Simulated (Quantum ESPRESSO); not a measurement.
Computed results, one entry a study.

```json
{"subject": "How NaH absorbs and reflects light", "lattice_ang": [[0.0, 2.44, 2.44], [2.44, 0.0, 2.44], [2.44, 2.44, 0.0]], "atoms": [["Na", 0.0, 0.0, 0.0], ["H", 0.5, 0.5, 0.5]], "method": "DFT, PBE, plane waves with norm-conserving potentials (PseudoDojo), scalar-relativistic, independent-particle optical response without local fields and without the non-local commutator (and 2 further levels or steps)", "program": "Quantum ESPRESSO 7.5", "settings_of_one_run": "response mesh 12×12×12, line width 0.4 eV, cutoff 90 Ry", "cost": "4 runs, 3.2 min in all on 4 MPI ranks of Arm Neoverse V1, shared host (the runs of this entry)", "notes": "Excitons and phonon-assisted transitions are missing, and so are local fields; PBE gaps are as a rule too small, which pulls the onset down and ε∞ up. epsilon.x leaves out the commutator of the non-local potential, so its intensities are off, as a rule too high.", "results": {"electronic_dielectric_constant_eps_infinity_mean_over_x_y_and_z_by_symmetry_where_fewer_were_run_independent_particles": "3.27", "main_peak_of_im_epsilon_first_axis": "5.43 eV", "centre_of_weight_of_the_strongest_loss_peak_in_the_window_first_axis": "10.9 eV"}}
```

[Machine, clock, banner and «Message from routine» lines are left out of the logs.]

[Logs are printed without paths, hosts, clocks, repeated set-up lines and the standing remarks that a program may print on its own settings, such as how far it seeks lower states.]

[Hosts, paths, dates, database ids (printed as entryN), source tags and the programs' standing remarks are cut or masked in the printed files.]
